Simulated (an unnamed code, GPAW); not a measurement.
# Second-order optical response of Au3IO (model structure)

Aim: the second-order susceptibility of Au3IO (model structure), which has no centre of inversion. The structure is a model built here, which may or may not match a known phase. It was built so: All Ag replaced by Au and S replaced by O in the R3 structure of Ag3SI. The cell is first relaxed with the unnamed code.

Main program and level: GPAW 26.7.0; DFT, PBE, plane-wave PAW (GPAW data sets), scalar-relativistic, independent-particle second-harmonic generation.

## 1. The structure

It takes space group R3 (No. 146, trigonal). Conventional cell: a = 6.281 Å, b = 6.281 Å, c = 7.693 Å, α = 90.00°, β = 90.00°, γ = 120.00°. Nearest to Au lie 2 O at 2.30 to 2.32 Å and 4 Au at 2.75 to 2.84 Å and 4 I at 2.76 to 3.56 Å. I has 12 Au at 2.76 to 3.56 Å nearest. Nearest to O lie 6 Au at 2.30 to 2.32 Å. All Ag replaced by Au and S replaced by O in the R3 structure of Ag3SI. Farther neighbours and most contacts between anions are not listed.

## 2. Relaxation

Spectra hang on bond lengths, so the cell is first brought to its minimum.

This step: DFT, PBE, plane-wave PAW, default files, scalar-relativistic, relaxation (unnamed code).

Input file input.yaml:

```yaml
crystal:
  lattice:
    - [3.14060247, 1.81322768, 2.56429118]
    - [-3.14060247, 1.81322768, 2.56429118]
    - [0.0, -3.62645536, 2.56429118]
  atoms:
    - { symbol: Au, position: [0.8895, 0.0175, 0.53] }
    - { symbol: Au, position: [0.0175, 0.53, 0.8895] }
    - { symbol: Au, position: [0.53, 0.8895, 0.0175] }
    - { symbol: I, position: [0.5, 0.5, 0.5] }
    - { symbol: O, position: [0.0319, 0.0319, 0.0319] }
kpoints:
  mp_grid: { grid: [5, 5, 5] }
scf:
  occupations: { method: fermi_dirac, width: 0.05 }
hamiltonian:
  xc: pbe
output:
  forces: true
  stress: true
relax:
  f_tol: 0.02
  max_steps: 50
  cell: {}
```

The run is started by

```console
> dft run input.yaml --threads 1 --pin off --max-ram 4096MiB --backend cpu --events-out ev --progress --plain --runs-dir out
```

Numbers of over 12 decimals in the logs are rounded to 6 here.

What it wrote:

```text
Engine: dft, aarch64-unknown-linux-gnu
Pseudopotentials: kind: paw
Pseudopotential: Au, paw, valence charge 19, recommended cutoff 420 eV (normal), Au.paw
Pseudopotential: I, paw, valence charge 17, recommended cutoff 420 eV (normal), I.paw
Pseudopotential: O, paw, valence charge 6, recommended cutoff 420 eV (normal), O.paw
Functional definition: PBE
  parameter kappa = 0.804
[...]
cell:  # Å, volume = 119.6172 Å³
    - [3.686558, 2.128435, 2.540744]
    - [-3.686558, 2.128435, 2.540744]
    - [-5.848992059061106e-18, -4.256870, 2.540744]
  atoms:
    - { symbol: Au, position: [0.918439, -0.081565, 0.366849] }
    - { symbol: Au, position: [-0.081565, 0.366849, 0.918439] }
    - { symbol: Au, position: [0.366849, 0.918439, -0.081565] }
    - { symbol: I, position: [0.593294, 0.593294, 0.593294] }
    - { symbol: O, position: [0.171883, 0.171883, 0.171883] }
[key lines of the parts left out:]
SCF converged after 6 iterations
Free energy (F): -47525.562029 eV
Fermi energy:    10.763543 eV
P = ⅓ Tr σ = 0.0306 GPa (0.306 kbar)
```

Run time: 4.7 min. Hardware: 1 thread of Arm Neoverse V2, shared host; peak memory 0.4 GiB.

The steps of the relaxation (22 of 32):

```csv
step,energy less that of the first step (eV),largest force component (eV/Å),pressure (GPa),volume (Å³)
1,0.0000,1.8692,20.57,87.62
2,-0.9947,0.5065,0.36,100.30
4,-1.1080,0.3634,0.08,100.06
5,-1.1684,0.2644,0.98,99.76
7,-1.2207,0.1153,-1.78,104.64
8,-1.2394,0.2469,0.08,103.13
10,-1.3363,0.4563,0.44,100.34
11,-1.5658,0.7959,-0.34,99.72
13,-1.8755,0.4293,0.03,98.86
14,-1.6355,1.7210,6.11,95.82
16,-1.9090,0.1970,1.59,99.18
17,-1.9191,0.1425,1.39,99.89
19,-2.1653,0.6450,1.63,107.02
20,-2.4964,0.1749,1.59,111.91
22,-2.5620,0.2510,-0.31,115.88
23,-2.5903,0.1699,0.49,115.84
25,-2.6049,0.0089,0.01,114.93
26*,-2.7472,0.0027,1.76,114.93
28,-2.7902,0.0391,-0.10,119.96
29,-2.7906,0.0113,-0.02,119.84
31,-2.7972,0.0088,0.03,119.62
32*,-2.7969,0.0088,0.03,119.62
```

Relaxation steps marked * repeat the geometry before them on a plane-wave basis chosen anew for their cell, so energy and pressure can jump there. Other such steps can lie between the rows shown. Relaxation steps 14, 21 were tried and not accepted.

Forces are held to the 3 operations that the run works with; a distortion that breaks them can't arise in this run.

```
     cell as run  before  after   change
           a (Å)   4.441  4.957  +11.6 %
           b (Å)   4.441  4.957  +11.6 %
           c (Å)   4.441  4.957  +11.6 %
           α (°)   90.00  96.08   +6.8 %
           β (°)   90.00  96.08   +6.8 %
           γ (°)   90.00  96.08   +6.8 %
volume (Å³/atom)   17.52  23.92  +36.5 %
```

The atoms that moved most (Å, as changes of fractional coordinates times the final cell):

| atom | dx | dy | dz | length |
| --- | --- | --- | --- | --- |
| O5 | 0.000 | 0.000 | 1.067 | 1.067 |
| Au2 | 0.236 | -0.681 | -0.593 | 0.933 |
| Au3 | -0.708 | 0.136 | -0.593 | 0.933 |
| Au1 | 0.472 | 0.545 | -0.593 | 0.933 |
| I4 | 0.000 | 0.000 | 0.711 | 0.711 |

Final coordinates:

```xyz
5
Lattice="3.6866 2.1284 2.5407 -3.6866 2.1284 2.5407 0.0000 -4.2569 2.5407" Properties=species:S:1:pos:R:3 pbc="T T T"
Au    3.6866    0.2196    3.0584
Au   -1.6531   -3.3025    3.0584
Au   -2.0335    3.0829    3.0584
I     0.0000    0.0000    4.5222
O     0.0000    0.0000    1.3101
```

The relaxation ends with a largest force component of 0.0088 eV/Å and a pressure of 0.03 GPa.

## 3. Ground state

First the ground state: is it a metal or has it a gap?

This step: DFT, PBE, plane-wave PAW (GPAW data sets), scalar-relativistic, ground state (GPAW 26.7.0).

Input file gs.py:

```python
from ase import Atoms
from ase.dft.bandgap import bandgap
from gpaw import GPAW, PW, FermiDirac

atoms = Atoms(['Au', 'Au', 'Au', 'I', 'O'],
              cell=[[3.68655788, 2.12843518, 2.54074417],
                    [-3.68655788, 2.12843518, 2.54074417],
                    [0.00000000, -4.25687037, 2.54074417]],
              scaled_positions=[[0.91843890, 0.91843521, 0.36684888],
                                [0.91843521, 0.36684888, 0.91843890],
                                [0.36684888, 0.91843890, 0.91843521],
                                [0.59329429, 0.59329429, 0.59329429],
                                [0.17188272, 0.17188272, 0.17188272]],
              pbc=[True, True, True])
atoms.calc = GPAW(mode=PW(400), xc='PBE', kpts={'size': (5, 5, 5), 'gamma': True},
                  occupations=FermiDirac(0.05), maxiter=150, txt='gs.txt')
print('energy (eV)', atoms.get_potential_energy())
print('Fermi level (eV)', atoms.calc.get_fermi_level())
print('valence electrons', atoms.calc.get_number_of_electrons())
print('gap (eV)', bandgap(atoms.calc, output=None)[0])
print('direct gap (eV)', bandgap(atoms.calc, direct=True, output=None)[0])
atoms.calc.write('gs.gpw')
```

The run is started by

```console
> OMP_NUM_THREADS=1 python gs.py
```

What it wrote:

```text
__  _  _
 | _ |_)|_||  |
 |__||  | ||/\| - 26.7.0

Versions:
  Python: 3.12.14
  ASE:    3.29.0
  Numpy:  2.5.5
  Scipy:  1.18.1
  Libxc:  7.0.0

Input parameters:
  mode=PW(ecut=400.0),
  kpts=MonkhorstPack(size=(5, 5, 5), gamma=True),
  maxiter=150,
  occupations=Occupations(name='fermi-dirac', width=0.05, fixmagmom=False),
  xc=XC(name='PBE')

Diagonalizing LCAO Hamiltonian
Converting LCAO to pw mode

[...]
|         15 |         2.079 |     2.000 |
|         16 |         2.216 |     2.000 |
[...]
|         30 |        13.661 |     0.000 |
|         31 |        13.732 |     0.000 |

Gap: 1.362 eV
Transition (v -> c):
  (s=0, k=0, n=22, [0.00, 0.00, 0.00]) -> (s=0, k=0, n=23, [0.00, 0.00, 0.00])
No difference between direct/indirect transitions

--- standard output ---
energy (eV) -13.782625
Fermi level (eV) 5.238550
valence electrons 46.0
gap (eV) 1.362188
direct gap (eV) 1.362188
[key lines of the parts left out:]
Converged in 10 steps
Free energy:     -13.782625
dipole moment: (0.000000, -0.000002, 29.804191)  # |e|*Ang
```

Numbers from this step:

* energy: -13.78 eV
* Fermi energy: 5.239 eV
* gap on the k-mesh: 1.362 eV
* direct gap on the mesh: 1.362 eV
* electrons: 46

There is a gap, 1.36 eV on this mesh (points off the mesh can give less).

## 4. Momentum matrix elements

First the matrix elements, on the mesh without point-group folding.

This step: DFT, PBE, plane-wave PAW (GPAW data sets), scalar-relativistic, bands at fixed density, momentum matrix elements (GPAW 26.7.0).

Input file nlo.py:

```python
from ase.dft.bandgap import bandgap
from gpaw import GPAW, FermiDirac
from gpaw.nlopt.matrixel import make_nlodata

calc = GPAW('gs.gpw').fixed_density(kpts={'size': (6, 6, 6), 'gamma': True}, nbands=48, convergence={'bands': 42},
                                    occupations=FermiDirac(0.001), symmetry={'point_group': False, 'time_reversal': True}, txt='nlo.txt')
print('gap (eV)', bandgap(calc, output=None)[0])
print('direct gap (eV)', bandgap(calc, direct=True, output=None)[0])
calc.write('nlo.gpw', mode='all')
make_nlodata('nlo.gpw', ni=11, nf=42).write('mml.npz')
```

The run is started by

```console
> OMP_NUM_THREADS=1 python nlo.py
```

What it wrote:

```text
Diagonalizing LCAO Hamiltonian
Converting LCAO to pw mode
convergence criteria:
- Maximum integral of absolute [eigenst]ate change: 4e-08 eV^2 / valence electron
maximum number of iterations: 150

SCF iterations
|iter     |      energy | eigst |  dens |
|iter:   1||             | +2.49 |       |
|iter:   2||             | +1.43 |       |
|iter:   3||             | +0.57 |       |
[...]
|iter:  11||             | -6.17 |       |
|iter:  12||             | -6.93 |       |
|iter:  13||             | -7.46c|       |
SCF steps: 13
  __  _  _
 | _ |_)|_||  |
[...]
--------------------------------------------------------------------
Compute the momentum matrix elements:         5.999     0.004   0.1% |
 Contribution from PAW corrections:           2.621     2.621  43.7% |----------------|
 Contribution from pseudo wave functions:     3.375     3.375  56.3% |----------------------|
Get energies and fermi levels:                0.000     0.000   0.0% |
Other:                                        0.000     0.000   0.0% |
--------------------------------------------------------------------
Total:                                                  5.999 100.0%
```

## 5. Second-harmonic generation

χ(2) couples two photons to one and vanishes in a crystal with a centre of inversion.

This step: DFT, PBE, plane-wave PAW (GPAW data sets), scalar-relativistic, independent-particle second-harmonic generation (GPAW 26.7.0).

Input file shg.py:

```python
import numpy as np
from gpaw.mpi import world
from gpaw.nlopt.basic import NLOData
from gpaw.nlopt.shg import get_shg

nlodata = NLOData.load('mml.npz', comm=world)
w = np.linspace(0.05, 6, 121)
for pol in ['xxx', 'xxy', 'xxz', 'xyz']:
    x = get_shg(nlodata, freqs=w, eta=0.1, pol=pol, eshift=0, gauge='lg', out_name=f'shg_{pol}.npy')
    np.savetxt(f'shg_{pol}.txt', np.c_[w, x[1].real * 1e12, x[1].imag * 1e12], fmt='%.5g', header='eV, Re and Im chi(2) in pm/V')
```

The run is started by

```console
> OMP_NUM_THREADS=1 python shg.py
```

What it wrote:

```text

--- standard output ---
Calculating SHG spectrum (in 1 cores).
Calculation in the lg gauge for element xxx.
[...]
```

This step gave:

* largest chi(2) component at low energy: 47.86 pm/V
* largest chi(2) at a resonance: 433.2 pm/V

|χ(2)(−2ω;ω,ω)| against pump photon energy:

```csv
pump photon energy (eV),xxx (pm/V),xxy (pm/V),xxz (pm/V),xyz (pm/V)
0.25,0.00343,6.27,51.9,0.00429
0.50,0.00335,11.5,70.1,0.00611
0.75,0.00989,32.2,121,0.00812
1.00,0.0164,75.1,227,0.00760
1.25,0.0239,62.2,195,0.0135
1.50,0.0636,305,231,0.0519
1.75,0.0741,358,24.7,0.0536
2.00,0.0775,109,118,0.00479
2.25,0.0872,40.2,58.1,0.0299
2.50,0.173,63.2,62.7,0.0894
2.75,0.101,32.0,93.9,0.0406
3.00,0.117,107,74.7,0.134
3.25,0.194,32.1,13.7,0.0230
3.50,0.0854,24.7,42.6,0.0605
3.75,0.0587,34.0,84.3,0.0610
4.00,0.0918,17.0,56.6,0.0318
4.25,0.0467,24.8,66.3,0.0224
4.50,0.00739,20.1,62.9,0.0628
4.75,0.0143,19.6,29.4,0.0814
5.00,0.0378,0.523,31.2,0.153
5.25,0.0452,7.43,36.3,0.186
5.50,0.0528,15.0,10.9,0.0891
5.75,0.0196,3.31,12.4,0.0588
6.00,0.0564,9.80,7.62,0.0248
```

## 6. Scissors in SHG of 1 eV

The gap is opened by hand; the transitions move up and the static response falls.

Input file shg.py:

```python
import numpy as np
from gpaw.mpi import world
from gpaw.nlopt.basic import NLOData
from gpaw.nlopt.shg import get_shg

nlodata = NLOData.load('mml.npz', comm=world)
w = np.linspace(0.05, 6, 121)
for pol in ['xxx', 'xxy']:
    x = get_shg(nlodata, freqs=w, eta=0.05, pol=pol, eshift=1, gauge='lg', out_name=f'shg_{pol}.npy')
    np.savetxt(f'shg_{pol}.txt', np.c_[w, x[1].real * 1e12, x[1].imag * 1e12], fmt='%.5g', header='eV, Re and Im chi(2) in pm/V')
```

The run is started by

```console
> OMP_NUM_THREADS=1 python shg.py
```

What it wrote:

```text

--- standard output ---
Calculating SHG spectrum (in 1 cores).
Calculation in the lg gauge for element xxx.
[...]
```

Read-outs, printed or worked out from the files:

```
largest chi(2) component at low energy : 1.222 pm/V
largest chi(2) at a resonance          : 370.8 pm/V
```

|χ(2)(−2ω;ω,ω)| against pump photon energy:

```
pump photon energy (eV)  xxx (pm/V)  xxy (pm/V)
                   0.25     0.00185        1.34
                   0.50     0.00198        1.79
                   0.75     0.00218        2.90
                   1.00     0.00216        6.69
                   1.25     0.00690        26.5
                   1.50      0.0105         107
                   1.75      0.0192        35.2
                   2.00      0.0719         276
                   2.25      0.0645         303
                   2.50      0.0672        40.6
                   2.75      0.0663        66.0
                   3.00       0.189        96.2
                   3.25      0.0691        63.5
                   3.50      0.0882         102
                   3.75       0.244        21.7
                   4.00      0.0687        53.2
                   4.25      0.0281        56.8
                   4.50      0.0872        70.3
                   4.75      0.0586        56.9
                   5.00     0.00676        22.3
                   5.25     0.00355        33.5
                   5.50      0.0161        27.8
                   5.75      0.0630        41.1
                   6.00       0.245        9.13
```

The low-energy χ(2) xxy goes from 5.32 to 1.22 pm/V.

## 7. Outcome

| Quantity | Value |
| --- | --- |
| largest chi(2) component at low energy (second-harmonic generation, xxz) | 47.9 pm/V |
| largest chi(2) component at low energy (scissors in SHG of 1 eV, xxy) | 1.22 pm/V |

χ(2) at low energy, read on the largest component that both runs hold, moves in “scissors in SHG of 1 eV” (-77 %). The largest component at low energy is 47.9 pm/V; the highest resonance of the components run reaches 433 pm/V on the program's fine grid, a height that hangs on mesh and broadening. Heights and fine structure depend on the k-mesh and the broadening typed. These are independent-particle sums without local fields or excitons; the scissors shift is typed, and χ(2) falls as the gap grows. Spin-orbit coupling is left out although heavy atoms are present. Second-order sums converge slowly in k, and this mesh is coarse, so single components can be off by a large factor. Besides steps told in other documents, this task had 1 run with a known fault of program or setting; those not told in a step above aren't shown.

[Machine, clock and banner lines and Python warnings are left out of the logs.]

[Logs are printed without paths, hosts, clocks, repeated set-up lines and the standing remarks that a program may print on its own settings, such as how far it seeks lower states.]

[Hosts, paths, dates, database ids (printed as entryN), source tags and the programs' standing remarks are cut or masked in the printed files.]
